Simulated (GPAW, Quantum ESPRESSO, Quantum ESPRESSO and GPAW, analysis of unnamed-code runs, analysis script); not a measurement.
**Do two programs agree on B_Al in AlP (F-43m)? (Quantum ESPRESSO and GPAW)**

Aim: the levels of B_Al in AlP (F-43m) from two independent programs, on the same model: a cell of 54 host atoms with 1 Al taken out and 1 B put in. One script applies the same correction to both.

Program: Quantum ESPRESSO and GPAW. Level of theory: two programs on one cell. Results are calculated unless marked as measured.

## (1) The structure

The cell holds 54 atoms: 26 Al, 27 P and 1 B. Cell: a = 11.598 Å, b = 11.598 Å, c = 11.598 Å, α = 60.0°, β = 60.0°, γ = 60.0°. It derives from AlP (space group F-43m). Nearest the centre at fractional (0.333, 0.667, 0.667): B35 at 0.00 Å, P30 at 2.37 Å, P34 at 2.37 Å, P18 at 2.37 Å, P36 at 2.37 Å, Al47 at 3.87 Å, Al51 at 3.87 Å, Al53 at 3.87 Å.

Coordinates:

```xyz
54
Lattice="0.0000 8.2014 8.2014 8.2014 0.0000 8.2014 8.2014 8.2014 0.0000" Properties=species:S:1:pos:R:3 pbc="T T T"
Al    0.0000    0.0000    0.0000
P     1.3669    1.3669    1.3669
Al    2.7338    2.7338    0.0000
P     4.1007    4.1007    1.3669
Al    5.4676    5.4676    0.0000
P     6.8345    6.8345    1.3669
Al    2.7338    0.0000    2.7338
P     4.1007    1.3669    4.1007
Al    5.4676    2.7338    2.7338
P     6.8345    4.1007    4.1007
Al    8.2014    5.4676    2.7338
P     9.5683    6.8345    4.1007
Al    5.4676    0.0000    5.4676
P     6.8345    1.3669    6.8345
Al    8.2014    2.7338    5.4676
P     9.5683    4.1007    6.8345
Al   10.9352    5.4676    5.4676
P    12.3020    6.8345    6.8345
Al    0.0000    2.7338    2.7338
P     1.3669    4.1007    4.1007
Al    2.7338    5.4676    2.7338
P     4.1007    6.8345    4.1007
Al    5.4676    8.2014    2.7338
P     6.8345    9.5683    4.1007
Al    2.7338    2.7338    5.4676
P     4.1007    4.1007    6.8345
Al    5.4676    5.4676    5.4676
P     6.8345    6.8345    6.8345
Al    8.2014    8.2014    5.4676
P     9.5683    9.5683    6.8345
Al    5.4676    2.7338    8.2014
P     6.8345    4.1007    9.5683
Al    8.2014    5.4676    8.2014
P     9.5683    6.8345    9.5683
B    10.9352    8.2014    8.2014
P    12.3020    9.5683    9.5683
Al    0.0000    5.4676    5.4676
P     1.3669    6.8345    6.8345
Al    2.7338    8.2014    5.4676
P     4.1007    9.5683    6.8345
Al    5.4676   10.9352    5.4676
P     6.8345   12.3020    6.8345
Al    2.7338    5.4676    8.2014
P     4.1007    6.8345    9.5683
Al    5.4676    8.2014    8.2014
P     6.8345    9.5683    9.5683
Al    8.2014   10.9352    8.2014
P     9.5683   12.3020    9.5683
Al    5.4676    5.4676   10.9352
P     6.8345    6.8345   12.3020
Al    8.2014    8.2014   10.9352
P     9.5683    9.5683   12.3020
Al   10.9352   10.9352   10.9352
P    12.3020   12.3020   12.3020
```

Known beforehand: the electronic dielectric constant, 8.58, and the static one, 10.80, from a response run on this crystal (DFPT, PBEsol, ph.x of Quantum ESPRESSO) at that run's own cell.

The cell's shortest repeat is 11.6 Å.

## (2) Quantum ESPRESSO: the charge states

Each charge needs its own total energy at its own relaxed structure. The first state starts from small random displacements of the atoms near the defect, and the others from the structure of a charge already relaxed. A uniform background keeps charged cells neutral.

Method: Quantum ESPRESSO plane-wave DFT, PBEsol, GBRV 1.5 PBEsol potentials. One state in full; the table below says how the others differ.

pw.in

```
&CONTROL
  calculation = 'relax'
  prefix = 'pwscf'
  outdir = './tmp'
  pseudo_dir = './pseudo'
  tprnfor = .true.
  disk_io = 'low'
  nstep = 70
  forc_conv_thr = 0.00097
  etot_conv_thr = 0.0001
/
&SYSTEM
  ibrav = 0
  nat = 54
  ntyp = 3
  ecutwfc = 40
  ecutrho = 324
  nbnd = 113
  occupations = 'fixed'
  nspin = 2
  starting_magnetization(1) = 0.1667
  starting_magnetization(2) = 0.1
  starting_magnetization(3) = 0.1667
  tot_magnetization = 1
  tot_charge = -1
  nosym = .true.
/
&ELECTRONS
  conv_thr = 5d-08
  electron_maxstep = 100
  mixing_beta = 0.3
/
&IONS
  ion_dynamics = 'bfgs'
/
ATOMIC_SPECIES
Al    26.9815 al_pbesol_v1.uspp.F.UPF
P     30.9738 p_pbesol_v1.5.uspp.F.UPF
B     10.8100 b_pbesol_v1.4.uspp.F.UPF
CELL_PARAMETERS angstrom
   0.0000000000    8.2013631476    8.2013631476
   8.2013631476    0.0000000000    8.2013631476
   8.2013631476    8.2013631476    0.0000000000
ATOMIC_POSITIONS crystal
Al    -0.0001363618    0.0000298800    0.0000239061
P      0.0835567153    0.0832839019    0.0833465857
[... 2 atom lines left out ...]
Al     0.0053876791   -0.0053305006    0.6666484414
[... 12 atom lines left out ...]
P      0.1129356410    0.7403223826    0.7409319829
[... 4 atom lines left out ...]
Al     0.3330646045   -0.0051968523    0.6662147007
[... 1 atom line left out ...]
Al     0.3330137391    0.3390297492   -0.0054528308
[... 4 atom lines left out ...]
P      0.4066432723    0.4468395108    0.7402408386
Al     0.3332874834    0.6666768829   -0.0060280189
[... 2 atom lines left out ...]
P      0.4065103998    0.7405228210    0.4465516269
B      0.3325018783    0.6665126181    0.6662311707
P      0.4063269767    0.7399776093    0.7390977402
[... 10 atom lines left out ...]
Al     0.6609152266    0.3390817208    0.6665027540
[... 3 atom lines left out ...]
Al     0.6608562205    0.6665132082    0.3391730801
[... 1 atom line left out ...]
Al     0.6611601411    0.6665615648    0.6662938070
P      0.7509154214    0.7493418698    0.7493539205
K_POINTS crystal
1
0.25 0.25 0.25 1.0
```

pp_potential.in

```
&INPUTPP
  prefix = 'pwscf'
  outdir = './tmp'
  filplot = 'potential.dat'
  plot_num = 11
/
&PLOT
  nfile = 1
  filepp(1) = 'potential.dat'
  iflag = 3
  output_format = 6
  fileout = 'potential.cube'
/
```

Started as:

```sh
> OMP_NUM_THREADS=1 mpirun -n 4 pw.x -in pw.in > pw.out
> OMP_NUM_THREADS=1 mpirun -n 4 pp.x -in pp_potential.in > pp_potential.out
```

Output:

```text
[shortened: banners, details of potentials and solvers, and blank lines are left out]
     Message from routine setup:
     the system is metallic, specify occupations
     bravais-lattice index     =            0
     lattice parameter (alat)  =      21.9179  a.u.
     unit-cell volume          =    7445.3432 (a.u.)^3
     number of atoms/cell      =           54
     number of atomic types    =            3
     number of electrons       =       217.00 (up: 109.00, down: 108.00)
     number of Kohn-Sham states=          113
     kinetic-energy cutoff     =      40.0000  Ry
     charge density cutoff     =     324.0000  Ry
     scf convergence threshold =      5.0E-08
     mixing beta               =       0.3000
     number of iterations used =            8  plain     mixing
     energy convergence thresh.=      1.0E-04
     force convergence thresh. =      9.7E-04
     Exchange-correlation= SLA  PW   PSX  PSC
                           (   1   4  10   8   0   0   0)
[...]
k = 0.1768 0.1768 0.1768 ( 31782 PWs)   bands (ev):
    -6.6449  -6.1287  -5.7867  -5.5785  -5.5784  -5.4719  -5.3750  -5.3749
[...]
highest occupied, lowest unoccupied level (ev):     6.6792    6.8427
!    total energy              =    -598.83839468 Ry
     estimated scf accuracy    <          1.6E-10 Ry
[...]
total magnetization       =     1.00 Bohr mag/cell
     absolute magnetization    =     1.11 Bohr mag/cell
     convergence has been achieved in   9 iterations
     Forces acting on atoms (cartesian axes, Ry/au):
     atom    1 type  1   force =     0.00034434    0.00006561    0.00007602
[...]
Total force =     0.002643     Total SCF correction =     0.000026
[...]
bfgs converged in   8 scf cycles and   7 bfgs steps
[...]
End of BFGS Geometry Optimization
     Final energy             =    -598.8383946842 Ry
[...]
ATOMIC_POSITIONS (crystal)
Al              -0.0001326643       -0.0002061663       -0.0002170887
[...]
JOB DONE.
```

Wall time 25 min (4 MPI ranks of Arm Neoverse V1, shared host); peak memory 4 GiB.

The runs, on 4 MPI ranks of Arm Neoverse V1, shared host:

```tsv
charge	moment held (μB)	k-points	occupations	outcome	force calls	largest force component (eV/Å)	time
0	no spin	one point at (¼, ¼, ¼)	fixed	converged	12	0.023	17 min
0	no spin	2×2×2 shifted by half a step	fixed	converged	1	0.078	5.5 min
−1	1	one point at (¼, ¼, ¼)	fixed	converged	8	0.012	25 min
−1	1	2×2×2 shifted by half a step	fixed	converged	1	0.18	13 min
+1	1	one point at (¼, ¼, ¼)	fixed	not converged	-	-	22 min
+1	1	one point at (¼, ¼, ¼)	0.01 eV wide	converged	4	0.013	10 min
```

## (3) GPAW: the charge states

Each charge needs its own total energy at its own relaxed structure. GPAW starts from the structures that Quantum ESPRESSO relaxed in the same cell. A uniform background keeps charged cells neutral.

Method: GPAW plane-wave PAW DFT, PBEsol. One state in full; the table below says how the others differ.

run.py

```python
import numpy as np
from ase.io import read, write
from ase.parallel import parprint, world
from gpaw import GPAW, PW
from gpaw import setup_paths
from ase.optimize import BFGS

setup_paths.insert(0, '.')
atoms = read('POSCAR')
magmoms = np.zeros(len(atoms))
magmoms[[34, 33, 29, 17, 35]] = 1 / 5
atoms.set_initial_magnetic_moments(magmoms)
calc = GPAW(mode=PW(550),
            xc='PBEsol',
            kpts=[[0.25, 0.25, 0.25]],
            charge=-1,
            occupations={'name': 'fermi-dirac', 'width': 0.001, 'fixmagmom': True},
            nbands=117,
            convergence={'density': 1e-05, 'forces': 0.001},
            maxiter=150,
            symmetry='off',
            txt='gpaw.txt')
atoms.calc = calc
opt = BFGS(atoms, trajectory='relax.traj', logfile='-')
done = opt.run(fmax=0.025, steps=80)
parprint('Converged:', done)
energy = atoms.get_potential_energy()
forces = atoms.get_forces()
parprint(f'Energy: {energy:.6f} eV, largest force {np.linalg.norm(forces, axis=1).max():.4f} eV/A')
calc.write('gs.gpw')
write('final.xyz', atoms)
parprint('Moments:', atoms.get_magnetic_moments().round(3))
for s in range(calc.get_number_of_spins()):
    parprint('Levels (eV), spin', s, calc.get_eigenvalues(kpt=0, spin=s)[-16:].round(3))
field = calc.get_electrostatic_potential()
if world.rank == 0:
    np.save('potential.npy', field)
field = calc.get_pseudo_density()
if world.rank == 0:
    np.save('density.npy', field)
field = calc.get_pseudo_density(spin=0) - calc.get_pseudo_density(spin=1)
if world.rank == 0:
    np.save('spin.npy', field)
```

POSCAR

```
Al P  Al P  Al P  Al P  Al P  Al P  Al P  Al P  Al P  Al P  Al P  Al P  Al P  Al P  Al P  Al P  Al P  B  P  Al P  Al P  Al P  Al P  Al P  Al P  Al P  Al P  Al P 
 1.0000000000000000
     0.0000000000000000    8.2013631478790092    8.2013631478790092
     8.2013631478790092    0.0000000000000000    8.2013631478790092
     8.2013631478790092    8.2013631478790092    0.0000000000000000
 Al  P   Al  P   Al  P   Al  P   Al  P   Al  P   Al  P   Al  P   Al  P   Al  P   Al  P   Al  P   Al  P   Al  P   Al  P   Al  P   Al  P   B   P   Al  P   Al  P   Al  P   Al  P   Al  P   Al  P   Al  P   Al  P   Al  P  
   1   1   1   1   1   1   1   1   1   1   1   1   1   1   1   1   1   1   1   1   1   1   1   1   1   1   1   1   1   1   1   1   1   1   1   1   1   1   1   1   1   1   1   1   1   1   1   1   1   1   1   1   1   1
Direct
 -0.0001326642688659 -0.0002061663263032 -0.0002170887195122
  0.0842475885638637  0.0829693988937993  0.0830220786684641
[... 2 atom lines left out ...]
  0.0060504644687063 -0.0086860717475441  0.6685885340016933
[... 12 atom lines left out ...]
  0.1142339278782825  0.7404412782779479  0.7406593342751164
[... 2 atom lines left out ...]
  0.3349414591247257 -0.0085972966838961  0.3394858141181764
[... 3 atom lines left out ...]
  0.3349906435280459  0.3396240084284841 -0.0087926314751369
[... 4 atom lines left out ...]
  0.4067890278992920  0.4479952250943238  0.7403477255139409
  0.3326960567400953  0.6661424599664479 -0.0069425184767300
[... 2 atom lines left out ...]
  0.4067441230040329  0.7405347276201700  0.4477982835869438
  0.3323561812768281  0.6661444187579808  0.6659556110908849
  0.4058777228795403  0.7395059924976499  0.7390377505366257
[... 10 atom lines left out ...]
  0.6576562883112045  0.3396435227874420  0.6685031262961640
[... 3 atom lines left out ...]
  0.6576386272223661  0.6684878506810115  0.3396937896188389
[... 1 atom line left out ...]
  0.6599593606093869  0.6660909462972167  0.6658896608307768
  0.7503643957718205  0.7490871333172024  0.7490783784614653
```

Started as:

```sh
> gpaw-setup -f PBEsol Al B P
> OMP_NUM_THREADS=1 mpirun -n 4 gpaw python run.py > stdout
```

Output:

```text
[shortened: banners, details of potentials and solvers, and blank lines are left out]
Input parameters:
  mode=PW(ecut=550.0),
  charge=-1,
  convergence={'density': 1e-05, 'forces': 0.001},
  kpts=KPoints(kpts=array([[0.25, 0.25, 0.25]])),
  maxiter=150,
  nbands=117,
  occupations=Occupations(name='fermi-dirac', width=0.001, fixmagmom=True),
  symmetry=Symmetry(point_group=False, time_reversal=False),
  xc=XC(name='PBEsol')
Atoms  # Å, Bohr magnetons
|    | symbol |         x |         y |         z |    initial magnetic moments |
|  0 |     Al | -0.003471 | -0.002868 | -0.002779 | ( 0.0000,  0.0000,  0.0000) |
[...]
Unit cell  # Å
| periodic |        x |        y |        z |   lengths |    angles |
|      yes | 0.000000 | 8.201363 | 8.201363 | 11.598479 | 60.000000 |
|      yes | 8.201363 | 0.000000 | 8.201363 | 11.598479 | 60.000000 |
|      yes | 8.201363 | 8.201363 | 0.000000 | 11.598479 | 60.000000 |
[...]
|iter:  15| | -286.260736c| -7.66c| -4.73 |      |  +1.0000|
|iter:  16| | -286.260736c| -8.29c| -5.14c|      |  +1.0000|
|iter:  17| | -286.260736c| -8.60c| -5.42c|-3.67c|  +1.0000|
Converged in 17 steps
[...]
Energy contributions relative to reference atoms: (reference = -422755.255302)
Energy contributions:
  Kinetic:         377.548443
  Coulomb:        -318.221164
  Zero:             -0.521288
  External:          0.000000
  Xc:             -345.066727
  Entropy:          -0.000000
[...]
Free energy:    -286.260736
  Extrapolated:   -286.260736
[...]
Total magnetic moment: (0.000000, 0.000000, 1.000000)
Local magnetic moments
|        x |        y |         z |
| 0.000000 | 0.000000 |  0.000519 |  # Al   0
[...]
Fermi levels: 6.019, 5.591
[...]
| band index |      eig [eV] | occ [0-1] |      eig [eV] | occ [0-1] |
|          0 |        -7.412 |     1.000 |        -7.378 |     1.000 |
[...]
Gap: 0.163 eV
[...]
Forces  # eV/Ang
|        x |        y |        z |
|  0.00844 |  0.00130 |  0.00155 |  # Al   0
[key lines of the parts left out:]
dipole moment: (103.743384, 56.017570, 56.153714)  # |e|*Ang
```

The runs, on 4 MPI ranks of Arm Neoverse V1, shared host:

```tsv
charge	moment held (μB)	k-points	occupations	outcome	force calls	largest force component (eV/Å)
0	no spin	one point at (¼, ¼, ¼)	0.001 eV wide	converged	3	0.012
0	no spin	2×2×2 shifted by half a step	0.001 eV wide	converged	1	0.085
−1	1	one point at (¼, ¼, ¼)	0.001 eV wide	converged	1	0.018
−1	1	2×2×2 shifted by half a step	0.001 eV wide	converged	1	0.20
+1	1	one point at (¼, ¼, ¼)	0.01 eV wide	converged	3	0.0085
+1	1	2×2×2 shifted by half a step	0.01 eV wide	converged	1	0.083
```

## (4) Corrections

A charged cell interacts with its periodic copies and the background. The energy of a point charge, screened by the host's static dielectric constant, removes the leading part. The potential at far atoms (Gaussian weight of 0.7 Å), less the host's and less the model's, gives a shift, which enters times the charge. Each program has its own host run, band edges and elemental references.

Quantum ESPRESSO, by state, in eV:

```tsv
charge	moment (μB)	energy over the host, electrons at the valence top	point-charge term	shift at far sites	its spread	correction
0	0	5.966	0.000	-0.017	0.017	0.000
−1	1	7.653	0.186	0.055	0.016	0.131
```

GPAW, by state, in eV:

```tsv
charge	moment (μB)	energy over the host, electrons at the valence top	point-charge term	shift at far sites	its spread	correction
0	0	-1.240	0.000	-0.009	0.018	0.000
−1	1	0.450	0.186	0.062	0.017	0.124
+1	1	-1.103	0.186	-0.087	0.024	0.099
```

## (5) Side by side

Gap and levels in eV, each from its own valence top; in brackets without the correction:

```tsv
program	gap	(0/−1)
Quantum ESPRESSO	1.450	1.818 (1.687)
GPAW	1.446	1.814 (1.690)
```

Formation energies in eV, Fermi level at the valence top, the exchanged atoms taken from or given to their elements:

```tsv
charge	Quantum ESPRESSO	GPAW	difference
0	1.782	1.752	-0.030
−1	3.600	3.566	-0.034
```

## (6) Outcome

| Item | Value |
| --- | --- |
| difference in the gap | 0.004 eV |
| largest difference in a level | 0.004 eV |
| largest difference in a formation energy | 0.034 eV |

The corrected levels differ by at most 0.004 eV, the gaps by 0.004 eV and the formation energies by 0.034 eV. Quantum ESPRESSO gives no stable level inside the gap between charges −1 and 0 (the lowest state changes at (0/−1) 1.82 eV), in a gap of 1.45 eV. GPAW gives no stable level inside the gap between charges −1 and +1 (the lowest state changes at (+1/0) -0.24 and (0/−1) 1.81 eV), in a gap of 1.45 eV. From the first structures the second relaxations gained under 0.001 eV. The remarks that follow take the numbers of Quantum ESPRESSO. Of the steps between neighbouring charges, (0/−1) (1.82 eV) lies outside the gap. Where such a step puts a carrier into a host band, it costs more at these k-points than at the band edge (no band-filling term is applied), and its value means little; where the carrier stays bound, the too small gap or a large relaxation puts the step outside. At charge −1 the highest filled level, taken at these k-points, reaches the height of the host's conduction bottom or passes it, so a bound state there is at best a resonance with the band. At the relaxations' single k-point the defect-free supercell missed the unit cell's energy by 0.09 eV an atom, so the energies were taken again on a 2×2×2 mesh, where forces reach 0.18 eV/Å: the structures are not quite minima there. The foreign element is taken from its own standard phase; compounds that it forms with the host's elements would lower its chemical potential, for oxides and fluorides by several eV, and raise these energies as much. Core time for the states listed: 6.1 h with Quantum ESPRESSO, the first from displaced ideal sites and the others chained to it, on shared hosts. Agreement tests the programs, not the model: both share the functional, the cell, the sampling and the correction. Limits: PBEsol makes the gap too small and tends to spread out bound carriers; force components of up to 0.20 eV/Å remain in a run at the final settings.

[Logs are printed without paths, hosts, clocks, repeated set-up lines and the standing remarks that a program may print on its own settings, such as how far it seeks lower states.]

[Hosts, paths, dates, database ids (printed as entryN), source tags and the programs' standing remarks are cut or masked in the printed files.]

[Where a table of states has a column of steps, it counts the stored structures, which are thinned; the runs took as many ionic steps or more.]

[For some hosts the program warned that the k-mesh of the response run may be too coarse for force constants and the static dielectric constant; such warnings are not shown here.]

[This study's Quantum ESPRESSO runs used version 7.5.]
